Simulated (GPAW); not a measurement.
**A GW chain in GPAW: CsHgF3 (Pm-3m)**

How does a plane-wave GW calculation on CsHgF3 (Pm-3m) run from the first input to the gap?

Method: LDA and many-body steps on it, plane waves, in GPAW 26.7.0.

## Step 1: Starting point

Symmetry: Pm-3m, No. 221, cubic system. The conventional cell has a = 4.570 Å, b = 4.570 Å, c = 4.570 Å, α = 90.00°, β = 90.00°, γ = 90.00°. Nearest to Cs lie 12 F at 3.23 Å. Nearest to Hg lie 6 F at 2.29 Å. F has 2 Hg at 2.29 Å and 4 Cs at 3.23 Å nearest. Farther neighbours and most contacts between anions are not listed.

As a file:

```
Cs Hg F
1.0
     4.57000    0.00000    0.00000
     0.00000    4.57000    0.00000
     0.00000    0.00000    4.57000
Cs Hg F
1 1 3
Cartesian
  0.0000 0.0000 0.0000
  2.2850 2.2850 2.2850
  0.0000 2.2850 2.2850
  2.2850 0.0000 2.2850
  2.2850 2.2850 0.0000
```

The cell and positions come from the Crystallography Open Database and are kept as given unless a step says otherwise. Spin-orbit coupling is left out unless a step names it.

## Step 2: Ground state

This step: GPAW 26.7.0; DFT, LDA, plane waves, PAW.

The ground-state density comes first.

run.py reads:

```python
import json
import numpy as np
from gpaw.mpi import world
from ase import Atoms
from gpaw import GPAW, PW, FermiDirac

atoms = Atoms(['Cs', 'Hg', 'F', 'F', 'F'],
    cell=[[4.5700000000, 0.0000000000, 0.0000000000],
      [0.0000000000, 4.5700000000, 0.0000000000],
      [0.0000000000, 0.0000000000, 4.5700000000]],
    scaled_positions=[[0.0000000000, 0.0000000000, 0.0000000000],
      [0.5000000000, 0.5000000000, 0.5000000000],
      [0.0000000000, 0.5000000000, 0.5000000000],
      [0.5000000000, 0.0000000000, 0.5000000000],
      [0.5000000000, 0.5000000000, 0.0000000000]],
    pbc=(True, True, True))
calc = GPAW(mode=PW(600),
    xc='LDA',
    kpts={'size': (6, 6, 6), 'gamma': True},
    occupations=FermiDirac(0.001),
    nbands=-8,
    convergence={'density': 1e-6, 'bands': -3},
    maxiter=100,
    txt='gs.txt')
atoms.calc = calc
res = {'energy': atoms.get_potential_energy()}
kpts = calc.get_ibz_k_points()
res['kpts'] = kpts
res['eigenvalues'] = [calc.get_eigenvalues(kpt=k) for k in range(len(kpts))]
res['n_electrons'] = calc.get_number_of_electrons()
calc.write('gs.gpw')

if world.rank == 0:
    with open('result.json', 'w') as f:
        json.dump(res, f, default=lambda x: x.tolist())
```

On the command line:

```console
> mpirun -n 4 gpaw python run.py
```

Numbers of over 12 decimals in the logs are rounded to 6 here.

Output:

```text
__  _  _
 | _ |_)|_||  |
 |__||  | ||/\| - 26.7.0

Input parameters:
  mode=PW(ecut=600.0),
  convergence={'density': 1e-06, 'bands': -3},
  kpts=MonkhorstPack(size=(6, 6, 6), gamma=True),
  maxiter=100,
  nbands=-8,
  occupations=Occupations(name='fermi-dirac', width=0.001, fixmagmom=False),
  xc=XC(name='LDA')
  [... matrices ...]
Diagonalizing LCAO Hamiltonian
Converting LCAO to pw mode
    .----------.
   /|          |
  / |          |
 *  |          |
 |  |          |
 | F|   Hg     |
 |  .--F-------.
 | /    F     /
 |/          /
 Cs---------*

Atoms  # Å, Bohr magnetons
|   | symbol |        x |        y |        z |    initial magnetic moments |
| 0 |     Cs | 0.000000 | 0.000000 | 0.000000 | ( 0.0000,  0.0000,  0.0000) |
| 1 |     Hg | 2.285000 | 2.285000 | 2.285000 | ( 0.0000,  0.0000,  0.0000) |
| 2 |      F | 0.000000 | 2.285000 | 2.285000 | ( 0.0000,  0.0000,  0.0000) |
| 3 |      F | 2.285000 | 0.000000 | 2.285000 | ( 0.0000,  0.0000,  0.0000) |
| 4 |      F | 2.285000 | 2.285000 | 0.000000 | ( 0.0000,  0.0000,  0.0000) |

Unit cell  # Å
| periodic |        x |        y |        z |  lengths |    angles |
|      yes | 4.570000 | 0.000000 | 0.000000 | 4.570000 | 90.000000 |
|      yes | 0.000000 | 4.570000 | 0.000000 | 4.570000 | 90.000000 |
|      yes | 0.000000 | 0.000000 | 4.570000 | 4.570000 | 90.000000 |

Number of symmetries: 48
Symmetry operations  # r_c * U_cc + t_c -> r_c
|    | kind |            matrix            |
|  0 |  E   |  1, 0, 0,  0, 1, 0,  0, 0, 1 |
|  1 |  σ   |  1, 0, 0,  0, 1, 0,  0, 0,-1 |
|  2 |  σ   |  1, 0, 0,  0, 0, 1,  0, 1, 0 |
|  3 |  C4  |  1, 0, 0,  0, 0, 1,  0,-1, 0 |
|  4 |  C4  |  1, 0, 0,  0, 0,-1,  0, 1, 0 |
|  5 |  σ   |  1, 0, 0,  0, 0,-1,  0,-1, 0 |
|  6 |  σ   |  1, 0, 0,  0,-1, 0,  0, 0, 1 |
|  7 |  C2  |  1, 0, 0,  0,-1, 0,  0, 0,-1 |
|  8 |  σ   |  0, 1, 0,  1, 0, 0,  0, 0, 1 |
|  9 |  C2  |  0, 1, 0,  1, 0, 0,  0, 0,-1 |
| 10 |  C3  |  0, 1, 0,  0, 0, 1,  1, 0, 0 |
| 11 |  S6  |  0, 1, 0,  0, 0, 1, -1, 0, 0 |
| 12 |  S6  |  0, 1, 0,  0, 0,-1,  1, 0, 0 |
| 13 |  C3  |  0, 1, 0,  0, 0,-1, -1, 0, 0 |
| 14 |  C4  |  0, 1, 0, -1, 0, 0,  0, 0, 1 |
| 15 |  S4  |  0, 1, 0, -1, 0, 0,  0, 0,-1 |
| 16 |  C3  |  0, 0, 1,  1, 0, 0,  0, 1, 0 |
| 17 |  S6  |  0, 0, 1,  1, 0, 0,  0,-1, 0 |
| 18 |  σ   |  0, 0, 1,  0, 1, 0,  1, 0, 0 |
| 19 |  C4  |  0, 0, 1,  0, 1, 0, -1, 0, 0 |
| 20 |  C2  |  0, 0, 1,  0,-1, 0,  1, 0, 0 |
| 21 |  S4  |  0, 0, 1,  0,-1, 0, -1, 0, 0 |
| 22 |  S6  |  0, 0, 1, -1, 0, 0,  0, 1, 0 |
| 23 |  C3  |  0, 0, 1, -1, 0, 0,  0,-1, 0 |
| 24 |  S6  |  0, 0,-1,  1, 0, 0,  0, 1, 0 |
| 25 |  C3  |  0, 0,-1,  1, 0, 0,  0,-1, 0 |
| 26 |  C4  |  0, 0,-1,  0, 1, 0,  1, 0, 0 |
| 27 |  σ   |  0, 0,-1,  0, 1, 0, -1, 0, 0 |
| 28 |  S4  |  0, 0,-1,  0,-1, 0,  1, 0, 0 |
| 29 |  C2  |  0, 0,-1,  0,-1, 0, -1, 0, 0 |
| 30 |  C3  |  0, 0,-1, -1, 0, 0,  0, 1, 0 |
| 31 |  S6  |  0, 0,-1, -1, 0, 0,  0,-1, 0 |
| 32 |  C4  |  0,-1, 0,  1, 0, 0,  0, 0, 1 |
| 33 |  S4  |  0,-1, 0,  1, 0, 0,  0, 0,-1 |
| 34 |  S6  |  0,-1, 0,  0, 0, 1,  1, 0, 0 |
| 35 |  C3  |  0,-1, 0,  0, 0, 1, -1, 0, 0 |
| 36 |  C3  |  0,-1, 0,  0, 0,-1,  1, 0, 0 |
| 37 |  S6  |  0,-1, 0,  0, 0,-1, -1, 0, 0 |
| 38 |  σ   |  0,-1, 0, -1, 0, 0,  0, 0, 1 |
| 39 |  C2  |  0,-1, 0, -1, 0, 0,  0, 0,-1 |
| 40 |  σ   | -1, 0, 0,  0, 1, 0,  0, 0, 1 |
| 41 |  C2  | -1, 0, 0,  0, 1, 0,  0, 0,-1 |
| 42 |  C2  | -1, 0, 0,  0, 0, 1,  0, 1, 0 |
| 43 |  S4  | -1, 0, 0,  0, 0, 1,  0,-1, 0 |
| 44 |  S4  | -1, 0, 0,  0, 0,-1,  0, 1, 0 |
| 45 |  C2  | -1, 0, 0,  0, 0,-1,  0,-1, 0 |
| 46 |  C2  | -1, 0, 0,  0,-1, 0,  0, 0, 1 |
| 47 |  i   | -1, 0, 0,  0,-1, 0,  0, 0,-1 |

BZ-sampling:
  Number of BZ points: 216
  Number of IBZ points: 20

  Monkhorst-Pack size: [6, 6, 6]
  Monkhorst-Pack shift: [0.083333, 0.083333, 0.083333]

K-points  # in reciprocal-cell coordinates
|     |                                coordinates |     weight |
|   0 | (  0.00000000,   0.00000000,   0.00000000) | 0.00462963 |
|   1 | (  0.16666667,   0.00000000,   0.00000000) | 0.02777778 |
|   2 | (  0.16666667,   0.16666667,   0.00000000) | 0.05555556 |
|   3 | (  0.16666667,   0.16666667,   0.16666667) | 0.03703704 |
|   4 | (  0.33333333,   0.00000000,   0.00000000) | 0.02777778 |
|   5 | (  0.33333333,   0.16666667,   0.00000000) | 0.11111111 |
|   6 | (  0.33333333,   0.16666667,   0.16666667) | 0.11111111 |
|   7 | (  0.33333333,   0.33333333,   0.00000000) | 0.05555556 |
|   8 | (  0.33333333,   0.33333333,   0.16666667) | 0.11111111 |
|   9 | (  0.33333333,   0.33333333,   0.33333333) | 0.03703704 |
| ... |                                            |            |
|  19 | (  0.50000000,   0.50000000,   0.50000000) | 0.00462963 |

Plane wave coefficients: 3218
Cutoff: 600.0 eV

Spin-components: 1 (collinear spins)
Bands:           32
Projectors:      26
Spin-degeneracy: 2
Datatype:        complex128

  Storage: CPU
  Wave functions: 32_675_840 bytes (8_168_960 per core)
  Projectors: 30_633_600 bytes (7_658_400 per core)
  [... matrices ...]
Parallelization:
  kpt:    4
  domain: 1
  band:   1

Density:
  Valence electrons: 48.0
  Components: 1
  Grid points: [27 27 27]
  Charge: 0.0  # |e|

Potential:
  Grid points: [27 27 27]

species:
  Cs:
    name:    Caesium
    Z:       55.0
    valence: 9
    core:    46
    charge:  0.0  # [|e|]
    compensation charges:
      type: gauss
      rc: 0.33  # [Å]
      lmax: 2
    cutoffs:
      filter: 2.06  # [Å]
      core: 2.51  # [Å]
    projectors
    | kind |    occ | energy [eV] | rcut [Å] |
    |   5s |  2.000 |     -26.872 |    1.164 |
    |   6s |  1.000 |      -2.224 |    1.164 |
    |   5p |  6.000 |     -13.611 |    1.058 |
    |    p |        |      13.601 |    1.058 |
    |    d |        |       0.000 |    1.058 |

    Using partial waves for Cs as LCAO basis

  Hg:
    name:    Mercury
    Z:       80.0
    valence: 18
    core:    62
    charge:  0.0  # [|e|]
    compensation charges:
      type: gauss
      rc: 0.41  # [Å]
      lmax: 2
    cutoffs:
      filter: 2.17  # [Å]
      core: 2.06  # [Å]
    projectors
    | kind |    occ | energy [eV] | rcut [Å] |
    |   6s |  2.000 |      -7.094 |    1.307 |
    |   5p |  6.000 |     -66.817 |    1.291 |
    |   6p |  0.000 |      -1.195 |    1.291 |
    |   5d | 10.000 |     -10.099 |    1.302 |
    |    s |        |      20.118 |    1.307 |
    |    d |        |      17.112 |    1.302 |

    Using partial waves for Hg as LCAO basis

  F:
    name:    Fluorine
    Z:       9.0
    valence: 7
    core:    2
    charge:  0.0  # [|e|]
    compensation charges:
      type: gauss
      rc: 0.20  # [Å]
      lmax: 2
    cutoffs:
      filter: 1.14  # [Å]
      core: 0.74  # [Å]
    projectors
    | kind |    occ | energy [eV] | rcut [Å] |
    |   2s |  2.000 |     -29.647 |    0.635 |
    |   2p |  5.000 |     -11.293 |    0.635 |
    |    s |        |      -2.435 |    0.635 |
    |    p |        |      15.918 |    0.635 |
    |    d |        |       0.000 |    0.635 |

    Using partial waves for F as LCAO basis

Reference energy: -752596.102722  # eV

eigensolver:
  PPCG
  Converge bands: -3
  niter=2

density mixing:
  MSR1-Mixer
  Pratt-step length: 0.05
  Maximum mixing coefficient: 0.75
  Old densities: 10
  SVD Regularization: 0.005
  Good broyden scale: 1.0
  Trust region scale: 1.0
  Backstep threshold: 4.0
  History deletion threshold: 6.0
  Fourier metric: weight=20.0, sigma=0.015

occupation numbers:
  Fermi-Dirac:
    width: 0.0010  # eV

poisson solver:
  ecut: 4800.0  # eV

xc functional:
  name: None

Initialization done in: 1.211 s

convergence criteria:
- Maximum integral of absolute [dens]ity change: 1e-06 electrons / valence electron
- Maximum [total energy] change in last 3 cyles: 0.0005 eV / valence electron
- Maximum integral of absolute [eigenst]ate change: 4e-08 eV^2 / valence electron
maximum number of iterations: 100

SCF iterations
|iter     |     time |      energy | eigst |  dens |
|iter:   1|  |  -21.490607 | +0.39 |       |
|iter:   2|  |  -21.009503 | -0.22 | -1.19 |
|iter:   3|  |  -19.703354 | -0.61 | -1.23 |
|iter:   4|  |  -19.679594 | -2.38 | -1.64 |
|iter:   5|  |  -19.679685c| -2.83 | -1.94 |
|iter:   6|  |  -19.679689c| -4.36 | -2.95 |
|iter:   7|  |  -19.679814c| -4.78 | -3.37 |
|iter:   8|  |  -19.679816c| -6.25 | -4.21 |
|iter:   9|  |  -19.679816c| -7.74c| -4.75 |
|iter:  10|  |  -19.679816c| -7.89c| -5.39 |
|iter:  11|  |  -19.679816c| -8.36c| -5.87 |
|iter:  12|  |  -19.679816c| -9.04c| -6.45c|

Converged in 12 steps
SCF loop duration: 8.593 s (0.716 s/step)
Energy contributions relative to reference atoms: (reference = -752596.102722)
  [... matrices ...]
Energy contributions:
  Kinetic:          54.752800
  Coulomb:         -47.486725
  Zero:             -1.925632
  External:          0.000000
  Xc:              -25.020259
  Entropy:          -0.000000
  Spinorbit:         0.000000
  ----------------------------
  Free energy:     -19.679816
  Extrapolated:    -19.679816

dipole moment: (-39.366945, -39.366945, -39.366945)  # |e|*Ang

Fermi level: 3.163
Eigenvalues  # (at kpt = [0.000, 0.000, 0.000])
| band index |      eig [eV] | occ [0-2] |
|          0 |       -58.266 |     2.000 |
|        ... |               |           |
|         16 |        -1.112 |     2.000 |
|         17 |        -1.112 |     2.000 |
|         18 |         0.212 |     2.000 |
|         19 |         0.212 |     2.000 |
|         20 |         0.212 |     2.000 |
|         21 |         0.488 |     2.000 |
|         22 |         0.488 |     2.000 |
|         23 |         0.488 |     2.000 |
|         24 |         3.208 |     0.000 |
|         25 |         9.037 |     0.000 |
|         26 |         9.037 |     0.000 |
|         27 |        10.301 |     0.000 |
|         28 |        11.879 |     0.000 |
|         29 |        11.889 |     0.000 |
|         30 |        11.921 |     0.000 |
|         31 |        13.401 |     0.000 |

Gap: 0.580 eV
Transition (v -> c):
  (s=0, k=19, n=23, [0.50, 0.50, 0.50]) -> (s=0, k=0, n=24, [0.00, 0.00, 0.00])
Direct/indirect transitions are different
Direct gap: 2.720 eV
Transition at: (s=0, k=0, n=23, [0.00, 0.00, 0.00])
# Writing to gs.gpw (mode='')
  [... matrices ...]
```

It took 11 s on 4 MPI ranks of Arm Neoverse V2, shared host; peak memory 0.79 GiB; 45 s of CPU time.

Numbers from this step:

```
total energy               : -19.68 eV
gap                        : 0.5802 eV
k of the valence top       : 0.5, 0.5, 0.5
k of the conduction bottom : 0, 0, 0
least direct gap           : 2.720 eV
```

The gap is indirect, with the least direct gap 2.14 eV higher.

## Step 3: Empty states on the mesh, 2×2×2 mesh, 331 bands

The sums over transitions need many empty states on a uniform mesh; this step solves for them.

run.py reads:

```python
import json
import numpy as np
from gpaw.mpi import world
from gpaw import GPAW

calc = GPAW('gs.gpw').fixed_density(kpts={'size': (2, 2, 2), 'gamma': True},
    parallel={'domain': 1, 'band': 1},
    txt='nscf.txt')
calc.diagonalize_full_hamiltonian(nbands=331)
calc.write('full.gpw', mode='all')
res = {}
kpts = calc.get_ibz_k_points()
res['kpts'] = kpts
res['eigenvalues'] = [calc.get_eigenvalues(kpt=k) for k in range(len(kpts))]
res['n_electrons'] = calc.get_number_of_electrons()

if world.rank == 0:
    with open('result.json', 'w') as f:
        json.dump(res, f, default=lambda x: x.tolist())
```

On the command line:

```console
> mpirun -n 4 gpaw python run.py
```

Output:

```text
Diagonalizing LCAO Hamiltonian
Converting LCAO to pw mode
convergence criteria:
- Maximum integral of absolute [eigenst]ate change: 4e-08 eV^2 / valence electron
maximum number of iterations: 100

SCF iterations
|iter     |     time |      energy | eigst |  dens |
|iter:   1|  |             | +0.48 |       |
|iter:   2|  |             | -0.01 |       |
|iter:   3|  |             | -0.54 |       |
[...]
|iter:  10|  |             | -6.15 |       |
|iter:  11|  |             | -7.06 |       |
|iter:  12|  |             | -7.88c|       |
SCF steps: 12
  __  _  _
 | _ |_)|_||  |
 |__||  | ||/\| - 26.7.0

Input parameters:
  mode=PW(ecut=600.0),
  convergence={'density': 1e-06, 'bands': -3},
  gpts=array([27, 27, 27]),
  kpts=MonkhorstPack(size=(2, 2, 2), gamma=True),
  maxiter=100,
  nbands=32,
  occupations=Occupations(name='fermi-dirac', width=0.001, fixmagmom=False),
  parallel={'domain': 1, 'band': 1},
  xc=XC(name='LDA')
Matrix size: 3191x3191
# Writing to full.gpw (mode='all')
  [... matrices ...]

timing:  # [seconds]
  Total: 27.611  # ━━━━━━━━━━━━━━━━━━━━━━━━━━━━━━━━━━━━━━━━━━━━━━━━━━━━━━━━━━
```

It took 32 s on 4 MPI ranks; peak memory 3.3 GiB.

This step gave:

```
gap                                                           : 0.5802 eV
k of the valence top                                          : 0.5, 0.5, 0.5
k of the conduction bottom                                    : 0, 0, 0
least direct gap                                              : 2.720 eV
k points computed                                             : 4
lowest point of the top converged band, above the valence top : 119.6810 eV
```

On this mesh the gap is 0.580 eV.

(Continued in part 2 of 2.)

[Paths, hosts, dates, memory and timing lines, banners, echoed tables and standing remarks are left out of the program output.]

[Logs are printed without paths, hosts, clocks, repeated set-up lines and the standing remarks that a program may print on its own settings, such as how far it seeks lower states.]

[Runs of the session that timed out or met a known fault of the program may be left out.]

[Hosts, paths, dates, database ids (printed as entryN), source tags and the programs' standing remarks are cut or masked in the printed files.]
